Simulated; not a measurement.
**Magnetic state of Eu2TiO4 from several starts**

Does Eu2TiO4 prefer parallel or opposed moments?

Main program and level: unnamed code; PBEsol with U = 6 eV on Eu f and U = 3 eV on Ti d; plane-wave spin-polarised DFT, collinear, default PAW files, self-consistent single point.

Most raw output is cut from this account.

### 1. The starting structure

Symmetry: I4/mmm, No. 139, tetragonal system. The conventional cell has a = 3.889 Å, b = 3.889 Å, c = 12.357 Å, α = 90.00°, β = 90.00°, γ = 90.00°. Nearest to Eu lie 9 O at 2.38 to 2.76 Å. Ti has 6 O at 1.94 to 2.01 Å nearest. Nearest to O lie 1 Ti at 2.01 Å and 5 Eu at 2.38 to 2.76 Å. Nearest to O lie 2 Ti at 1.94 Å and 4 Eu at 2.64 Å. Farther neighbours and most contacts between anions are not listed.

As a file:

```cif
data_structure
_symmetry_space_group_name_H-M 'P 1'
_symmetry_Int_Tables_number 1
_cell_length_a 6.7627
_cell_length_b 6.7627
_cell_length_c 6.7627
_cell_angle_alpha 146.580
_cell_angle_beta 146.580
_cell_angle_gamma 47.986
_cell_volume 93.44
loop_
_atom_site_label
_atom_site_type_symbol
_atom_site_fract_x
_atom_site_fract_y
_atom_site_fract_z
_atom_site_occupancy
Eu1 Eu 0.35581 0.35581 0.00000 1
Eu2 Eu 0.64419 0.64419 0.00000 1
Ti3 Ti 0.00000 0.00000 0.00000 1
O4 O 0.16300 0.16300 0.00000 1
O5 O 0.83700 0.83700 0.00000 1
O6 O 0.50000 0.00000 0.50000 1
O7 O 0.00000 0.50000 0.50000 1
```

### 2. Order 1, typed as ferro +++

The first start has every moment pointing the same way.

Input file input.yaml:

```yaml
crystal:
  lattice:
    - [-1.94444477, 1.94444477, 6.1783365802]
    - [1.94444477, -1.94444477, 6.1783365802]
    - [1.94444477, 1.94444477, -6.1783365802]
  atoms:
    - { symbol: Eu, position: [0.35580794, 0.35580794, 0.0], spin: 7.0 }
    - { symbol: Eu, position: [0.64419206, 0.64419206, 0.0], spin: 7.0 }
    - { symbol: Ti, position: [0.0, 0.0, 0.0], spin: 1.0 }
    - { symbol: O, position: [0.16300337, 0.16300337, 0.0] }
    - { symbol: O, position: [0.83699664, 0.83699664, 0.0] }
    - { symbol: O, position: [0.5, 0.0, 0.5] }
    - { symbol: O, position: [0.0, 0.5, 0.5] }
magnetization:
  spin_polarized: true
kpoints:
  mp_grid: { grid: [12, 12, 12] }
hamiltonian:
  xc: pbesol
  hubbard:
    sites:
      - { species: Eu, l: f, u_eff: 6.0 }
      - { species: Ti, l: d, u_eff: 3.0 }
    projectors: ortho-atomic
scf:
  occupations: { method: fermi_dirac, width: 0.05 }
checkpoint:
  write: ground.run
  compress: false
  write_wavefunctions: false
  write_every: 100000
```

Launch:

```
$ dft run input.yaml --threads 4 --pin off --max-ram 8192MiB --backend cpu --events-out ev --progress --plain --runs-dir out
```

It took 53 s on 4 threads of Arm Neoverse V1, shared host; peak memory 1.5 GiB; 3.3 min of CPU time.

Site moment by atom:

| atom | site moment (μB) |
| --- | --- |
| Eu1 | 6.67 |
| Eu2 | 6.67 |
| Ti3 | 0.06 |
| O4 | -0.05 |
| O5 | -0.05 |
| O6 | -0.02 |
| O7 | -0.02 |

The run ends ferromagnetic, with moments up to 6.67 μB; some typed moments fell under 0.15 μB.

### 3. Run 2 (ferri ++−)

Now an order with opposed moments, at the same cutoff and smearing.

To compare like with like, the orbital state of the lowest run so far is carried over.

Input file input.yaml:

```yaml
crystal:
  lattice:
    - [-1.94444477, 1.94444477, 6.1783365802]
    - [1.94444477, -1.94444477, 6.1783365802]
    - [1.94444477, 1.94444477, -6.1783365802]
  atoms:
    - { symbol: Eu, position: [0.35580794, 0.35580794, 0.0], spin: 7.0 }
    - { symbol: Eu, position: [0.64419206, 0.64419206, 0.0], spin: 7.0 }
    - { symbol: Ti, position: [0.0, 0.0, 0.0], spin: -1.0 }
    - { symbol: O, position: [0.16300337, 0.16300337, 0.0] }
    - { symbol: O, position: [0.83699664, 0.83699664, 0.0] }
    - { symbol: O, position: [0.5, 0.0, 0.5] }
    - { symbol: O, position: [0.0, 0.5, 0.5] }
magnetization:
  spin_polarized: true
kpoints:
  mp_grid: { grid: [12, 12, 12] }
hamiltonian:
  xc: pbesol
  hubbard:
    occupation_matrices:
      a0_more:
        matrix:
          - [0.9871, 0.0, 0.0, 0.0, 0.0, 0.0, 0.0]
          - [0.0, 0.9937, 0.0, 0.0, 0.0, -0.0011, 0.0]
          - [0.0, 0.0, 0.9937, 0.0, 0.0, 0.0, 0.0011]
          - [0.0, 0.0, 0.0, 0.9936, 0.0, 0.0, 0.0]
          - [0.0, 0.0, 0.0, 0.0, 0.9763, 0.0, 0.0]
          - [0.0, -0.0011, 0.0, 0.0, 0.0, 0.9925, 0.0]
          - [0.0, 0.0, 0.0011, 0.0, 0.0, 0.0, 0.9925]
      a0_less:
        matrix:
          - [0.0042, 0.0, 0.0, 0.0, 0.0, 0.0, 0.0]
          - [0.0, 0.0036, 0.0, 0.0, 0.0, 0.001, 0.0]
          - [0.0, 0.0, 0.0036, 0.0, 0.0, 0.0, -0.001]
          - [0.0, 0.0, 0.0, 0.0033, 0.0, 0.0, 0.0]
          - [0.0, 0.0, 0.0, 0.0, 0.002, 0.0, 0.0]
          - [0.0, 0.001, 0.0, 0.0, 0.0, 0.0027, 0.0]
          - [0.0, 0.0, -0.001, 0.0, 0.0, 0.0, 0.0027]
      a1_more:
        matrix:
          - [0.9871, 0.0, 0.0, 0.0, 0.0, 0.0, 0.0]
          - [0.0, 0.9937, 0.0, 0.0, 0.0, -0.0011, 0.0]
          - [0.0, 0.0, 0.9937, 0.0, 0.0, 0.0, 0.0011]
          - [0.0, 0.0, 0.0, 0.9936, 0.0, 0.0, 0.0]
          - [0.0, 0.0, 0.0, 0.0, 0.9763, 0.0, 0.0]
          - [0.0, -0.0011, 0.0, 0.0, 0.0, 0.9925, 0.0]
          - [0.0, 0.0, 0.0011, 0.0, 0.0, 0.0, 0.9925]
      a1_less:
        matrix:
          - [0.0042, 0.0, 0.0, 0.0, 0.0, 0.0, 0.0]
          - [0.0, 0.0036, 0.0, 0.0, 0.0, 0.001, 0.0]
          - [0.0, 0.0, 0.0036, 0.0, 0.0, 0.0, -0.001]
          - [0.0, 0.0, 0.0, 0.0033, 0.0, 0.0, 0.0]
          - [0.0, 0.0, 0.0, 0.0, 0.002, 0.0, 0.0]
          - [0.0, 0.001, 0.0, 0.0, 0.0, 0.0027, 0.0]
          - [0.0, 0.0, -0.001, 0.0, 0.0, 0.0, 0.0027]
      a2_more:
        matrix:
          - [0.3086, 0.0, 0.0, 0.0, 0.0]
          - [0.0, 0.1922, 0.0, 0.0, 0.0]
          - [0.0, 0.0, 0.1922, 0.0, 0.0]
          - [0.0, 0.0, 0.0, 0.2918, 0.0]
          - [0.0, 0.0, 0.0, 0.0, 0.1936]
      a2_less:
        matrix:
          - [0.3056, 0.0, 0.0, 0.0, 0.0]
          - [0.0, 0.1654, 0.0, 0.0, 0.0]
          - [0.0, 0.0, 0.1654, 0.0, 0.0]
          - [0.0, 0.0, 0.0, 0.2881, 0.0]
          - [0.0, 0.0, 0.0, 0.0, 0.1583]
    sites:
      - { site: 0, l: f, u_eff: 6.0, starting_ns: [{ spin: up, occupation_matrix: a0_more }, { spin: down, occupation_matrix: a0_less }] }
      - { site: 1, l: f, u_eff: 6.0, starting_ns: [{ spin: up, occupation_matrix: a1_more }, { spin: down, occupation_matrix: a1_less }] }
      - { site: 2, l: d, u_eff: 3.0, starting_ns: [{ spin: up, occupation_matrix: a2_less }, { spin: down, occupation_matrix: a2_more }] }
    projectors: ortho-atomic
scf:
  occupations: { method: fermi_dirac, width: 0.05 }
  lower_state_search: "off"
checkpoint:
  write: ground.run
  compress: false
  write_wavefunctions: false
  write_every: 100000
```

The job ended after 49 s (4 threads; peak memory 1.5 GiB; 3 min of CPU time).

Site moment by atom:

| atom | site moment (μB) |
| --- | --- |
| Eu1 | 6.67 |
| Eu2 | 6.67 |
| Ti3 | 0.06 |
| O4 | -0.05 |
| O5 | -0.05 |
| O6 | -0.02 |
| O7 | -0.02 |

The run ends ferromagnetic, with moments up to 6.67 μB; some typed moments fell under 0.15 μB.

### 4. Run 3 (antiferro q=(0,1/2,0) +−+−+−)

Wavevectors q are in fractions of the reciprocal vectors of the first cell as typed.

The shells start from the occupation matrices of the lowest run so far, in the hope that the orders share one orbital state.

This order needs a doubled cell of 14 atoms.

Changes to input.yaml since step 3:

```diff
@@ -3,12 +3,19 @@
     - [-1.94444477, 1.94444477, 6.1783365802]
-    - [1.94444477, -1.94444477, 6.1783365802]
+    - [3.88888954, -3.88888954, 12.3566731604]
     - [1.94444477, 1.94444477, -6.1783365802]
   atoms:
-    - { symbol: Eu, position: [0.35580794, 0.35580794, 0.0], spin: 7.0 }
-    - { symbol: Eu, position: [0.64419206, 0.64419206, 0.0], spin: 7.0 }
-    - { symbol: Ti, position: [0.0, 0.0, 0.0], spin: -1.0 }
-    - { symbol: O, position: [0.16300337, 0.16300337, 0.0] }
-    - { symbol: O, position: [0.83699664, 0.83699664, 0.0] }
+    - { symbol: Eu, position: [0.35580794, 0.17790397, 0.0], spin: 7.0 }
+    - { symbol: Eu, position: [0.35580794, 0.67790397, 0.0], spin: -7.0 }
+    - { symbol: Eu, position: [0.64419206, 0.32209603, 0.0], spin: 7.0 }
+    - { symbol: Eu, position: [0.64419206, 0.82209603, 0.0], spin: -7.0 }
+    - { symbol: Ti, position: [0.0, 0.0, 0.0], spin: 1.0 }
+    - { symbol: Ti, position: [0.0, 0.5, 0.0], spin: -1.0 }
+    - { symbol: O, position: [0.16300337, 0.081501685, 0.0] }
+    - { symbol: O, position: [0.16300337, 0.581501685, 0.0] }
+    - { symbol: O, position: [0.83699664, 0.41849832, 0.0] }
+    - { symbol: O, position: [0.83699664, 0.91849832, 0.0] }
     - { symbol: O, position: [0.5, 0.0, 0.5] }
-    - { symbol: O, position: [0.0, 0.5, 0.5] }
+    - { symbol: O, position: [0.5, 0.5, 0.5] }
+    - { symbol: O, position: [0.0, 0.25, 0.5] }
+    - { symbol: O, position: [0.0, 0.75, 0.5] }
 magnetization:
@@ -16,3 +23,3 @@
 kpoints:
-  mp_grid: { grid: [12, 12, 12] }
+  mp_grid: { grid: [12, 6, 12] }
 hamiltonian:
@@ -73,4 +80,7 @@
       - { site: 0, l: f, u_eff: 6.0, starting_ns: [{ spin: up, occupation_matrix: a0_more }, { spin: down, occupation_matrix: a0_less }] }
-      - { site: 1, l: f, u_eff: 6.0, starting_ns: [{ spin: up, occupation_matrix: a1_more }, { spin: down, occupation_matrix: a1_less }] }
-      - { site: 2, l: d, u_eff: 3.0, starting_ns: [{ spin: up, occupation_matrix: a2_less }, { spin: down, occupation_matrix: a2_more }] }
+      - { site: 1, l: f, u_eff: 6.0, starting_ns: [{ spin: up, occupation_matrix: a0_less }, { spin: down, occupation_matrix: a0_more }] }
+      - { site: 2, l: f, u_eff: 6.0, starting_ns: [{ spin: up, occupation_matrix: a1_more }, { spin: down, occupation_matrix: a1_less }] }
+      - { site: 3, l: f, u_eff: 6.0, starting_ns: [{ spin: up, occupation_matrix: a1_less }, { spin: down, occupation_matrix: a1_more }] }
+      - { site: 4, l: d, u_eff: 3.0, starting_ns: [{ spin: up, occupation_matrix: a2_more }, { spin: down, occupation_matrix: a2_less }] }
+      - { site: 5, l: d, u_eff: 3.0, starting_ns: [{ spin: up, occupation_matrix: a2_less }, { spin: down, occupation_matrix: a2_more }] }
     projectors: ortho-atomic
```

Wall time 5.2 min (4 threads); peak memory 6.1 GiB.

Site moment by atom:

| atom | site moment (μB) |
| --- | --- |
| Eu1 | 6.67 |
| Eu2 | -6.67 |
| Eu3 | 6.67 |
| Eu4 | -6.67 |
| Ti5 | 0.00 |
| Ti6 | 0.00 |
| O7 | -0.02 |
| O8 | 0.02 |
| O9 | -0.02 |
| O10 | 0.02 |
| O11 | 0.00 |
| O12 | 0.00 |
| O13 | -0.02 |
| O14 | 0.02 |

The run ends antiferromagnetic, with moments up to 6.67 μB; some typed moments fell under 0.15 μB, 1.28 meV an atom above the first run in free energy.

### 5. Order 4, typed as antiferro q=(0,0,1/2) +−+−−+

A self-consistent run from these starting moments shows which magnetic state they lead to.

To compare like with like, the orbital state of the lowest run so far is carried over.

The cell is doubled to 14 atoms to hold this order.

This run holds the same structure in another cell (b 13.525 → 6.763 Å, c 6.763 → 13.525 Å).

Changes to input.yaml since step 4:

```diff
@@ -3,19 +3,19 @@
     - [-1.94444477, 1.94444477, 6.1783365802]
-    - [3.88888954, -3.88888954, 12.3566731604]
-    - [1.94444477, 1.94444477, -6.1783365802]
+    - [1.94444477, -1.94444477, 6.1783365802]
+    - [3.88888954, 3.88888954, -12.3566731604]
   atoms:
-    - { symbol: Eu, position: [0.35580794, 0.17790397, 0.0], spin: 7.0 }
-    - { symbol: Eu, position: [0.35580794, 0.67790397, 0.0], spin: -7.0 }
-    - { symbol: Eu, position: [0.64419206, 0.32209603, 0.0], spin: 7.0 }
-    - { symbol: Eu, position: [0.64419206, 0.82209603, 0.0], spin: -7.0 }
-    - { symbol: Ti, position: [0.0, 0.0, 0.0], spin: 1.0 }
-    - { symbol: Ti, position: [0.0, 0.5, 0.0], spin: -1.0 }
-    - { symbol: O, position: [0.16300337, 0.081501685, 0.0] }
-    - { symbol: O, position: [0.16300337, 0.581501685, 0.0] }
[... 16 atom lines left out ...]
+    - { symbol: O, position: [0.5, 0.0, 0.25] }
+    - { symbol: O, position: [0.5, 0.0, 0.75] }
+    - { symbol: O, position: [0.0, 0.5, 0.25] }
+    - { symbol: O, position: [0.0, 0.5, 0.75] }
 magnetization:
@@ -23,3 +23,3 @@
 kpoints:
-  mp_grid: { grid: [12, 6, 12] }
+  mp_grid: { grid: [12, 12, 6] }
 hamiltonian:
@@ -83,4 +83,4 @@
       - { site: 3, l: f, u_eff: 6.0, starting_ns: [{ spin: up, occupation_matrix: a1_less }, { spin: down, occupation_matrix: a1_more }] }
-      - { site: 4, l: d, u_eff: 3.0, starting_ns: [{ spin: up, occupation_matrix: a2_more }, { spin: down, occupation_matrix: a2_less }] }
-      - { site: 5, l: d, u_eff: 3.0, starting_ns: [{ spin: up, occupation_matrix: a2_less }, { spin: down, occupation_matrix: a2_more }] }
+      - { site: 4, l: d, u_eff: 3.0, starting_ns: [{ spin: up, occupation_matrix: a2_less }, { spin: down, occupation_matrix: a2_more }] }
+      - { site: 5, l: d, u_eff: 3.0, starting_ns: [{ spin: up, occupation_matrix: a2_more }, { spin: down, occupation_matrix: a2_less }] }
     projectors: ortho-atomic
```

It took 1.8 min on 4 threads; peak memory 4.3 GiB.

The run ends antiferromagnetic, with moments up to 6.66 μB; some typed moments fell under 0.15 μB, 1.47 meV an atom above the first run in free energy.

### 6. Start 5: ferro +++

The density is converged from the given moments; the state reached depends on that start.

An open shell under U can end in several orbital states, so this order is run again from the occupation matrices of the lowest run so far.

Changes to input.yaml since step 5:

```diff
@@ -4,18 +4,11 @@
     - [1.94444477, -1.94444477, 6.1783365802]
-    - [3.88888954, 3.88888954, -12.3566731604]
+    - [1.94444477, 1.94444477, -6.1783365802]
   atoms:
     - { symbol: Eu, position: [0.35580794, 0.35580794, 0.0], spin: 7.0 }
-    - { symbol: Eu, position: [0.35580794, 0.35580794, 0.5], spin: -7.0 }
     - { symbol: Eu, position: [0.64419206, 0.64419206, 0.0], spin: 7.0 }
-    - { symbol: Eu, position: [0.64419206, 0.64419206, 0.5], spin: -7.0 }
-    - { symbol: Ti, position: [0.0, 0.0, 0.0], spin: -1.0 }
-    - { symbol: Ti, position: [0.0, 0.0, 0.5], spin: 1.0 }
+    - { symbol: Ti, position: [0.0, 0.0, 0.0], spin: 1.0 }
     - { symbol: O, position: [0.16300337, 0.16300337, 0.0] }
-    - { symbol: O, position: [0.16300337, 0.16300337, 0.5] }
     - { symbol: O, position: [0.83699664, 0.83699664, 0.0] }
-    - { symbol: O, position: [0.83699664, 0.83699664, 0.5] }
-    - { symbol: O, position: [0.5, 0.0, 0.25] }
-    - { symbol: O, position: [0.5, 0.0, 0.75] }
-    - { symbol: O, position: [0.0, 0.5, 0.25] }
-    - { symbol: O, position: [0.0, 0.5, 0.75] }
+    - { symbol: O, position: [0.5, 0.0, 0.5] }
+    - { symbol: O, position: [0.0, 0.5, 0.5] }
 magnetization:
@@ -23,3 +16,3 @@
 kpoints:
-  mp_grid: { grid: [12, 12, 6] }
+  mp_grid: { grid: [12, 12, 12] }
 hamiltonian:
@@ -80,7 +73,4 @@
       - { site: 0, l: f, u_eff: 6.0, starting_ns: [{ spin: up, occupation_matrix: a0_more }, { spin: down, occupation_matrix: a0_less }] }
-      - { site: 1, l: f, u_eff: 6.0, starting_ns: [{ spin: up, occupation_matrix: a0_less }, { spin: down, occupation_matrix: a0_more }] }
-      - { site: 2, l: f, u_eff: 6.0, starting_ns: [{ spin: up, occupation_matrix: a1_more }, { spin: down, occupation_matrix: a1_less }] }
-      - { site: 3, l: f, u_eff: 6.0, starting_ns: [{ spin: up, occupation_matrix: a1_less }, { spin: down, occupation_matrix: a1_more }] }
-      - { site: 4, l: d, u_eff: 3.0, starting_ns: [{ spin: up, occupation_matrix: a2_less }, { spin: down, occupation_matrix: a2_more }] }
-      - { site: 5, l: d, u_eff: 3.0, starting_ns: [{ spin: up, occupation_matrix: a2_more }, { spin: down, occupation_matrix: a2_less }] }
+      - { site: 1, l: f, u_eff: 6.0, starting_ns: [{ spin: up, occupation_matrix: a1_more }, { spin: down, occupation_matrix: a1_less }] }
+      - { site: 2, l: d, u_eff: 3.0, starting_ns: [{ spin: up, occupation_matrix: a2_more }, { spin: down, occupation_matrix: a2_less }] }
     projectors: ortho-atomic
```

Wall time 54 s (4 threads); peak memory 1.5 GiB; 3.3 min of CPU time.

The run ends ferromagnetic, with moments up to 6.67 μB; some typed moments fell under 0.15 μB.

It ends on the same state as the earlier run of this order.

### 7. Energies of the orders

Lowest of the starts tried; no proof of the ground state; magnetic atoms are those with over 0.25 μB in the lowest state with moments; «order kept» is no where a typed moment turned over or fell under 0.15 μB. Ranking, by row:

| typed order | final state | order kept | energy over the lowest (meV an atom) | energy (meV a magnetic atom) | largest moment (μB) | net moment (μB a cell) | atoms |
| --- | --- | --- | --- | --- | --- | --- | --- |
| ferri ++- | ferromagnetic | no | 0 | 0 | 6.667 | 14 | 7 |
| ferro +++ | ferromagnetic | no | 0 | 0 | 6.667 | 14 | 7 |
| antiferro q=(0,1/2,0) +-+-+- | antiferromagnetic | no | 1.276 | 4.466 | 6.665 | 0 | 14 |
| antiferro q=(0,0,1/2) +-+--+ | antiferromagnetic | no | 1.471 | 5.148 | 6.664 | 0 | 14 |

### 8. Results

* lowest state found: ferromagnetic (typed ferri ++−)
* largest site moment in that state: 6.67 μB
* net moment a cell in that state: 14 μB
* next state: antiferromagnetic, 4.47 meV a magnetic atom higher

What this shows: Of the runs that finished, the ferromagnetic state from the start «ferri ++−» lies lowest, with moments up to 6.67 μB, 4.5 meV a magnetic atom below the next, an antiferromagnetic state.

What this leaves open: Only 3 distinct collinear end states were compared; further patterns, canted and longer-period orders are not in the ranking. The cell is a computed entry of a database, at its computed volume; whether it is the phase that this substance takes at low temperature was not checked, so the results belong to this structure alone. The program's own search for lower states was off in the run that this rests on. The 4f shell is half filled, so it carries no orbital moment to first order.

[Logs and program files are shortened in this print: banners, set-up blocks, solver, clock and traceback lines can be left out without a mark of their own.]

[Logs are printed without paths, hosts, clocks, repeated set-up lines and the standing remarks that a program may print on its own settings, such as how far it seeks lower states.]

[Hosts, paths, dates, database ids (printed as entryN), source tags and the programs' standing remarks are cut or masked in the printed files.]

[Where a cell is said to come from a database of computed structures, the database is the Materials Project.]
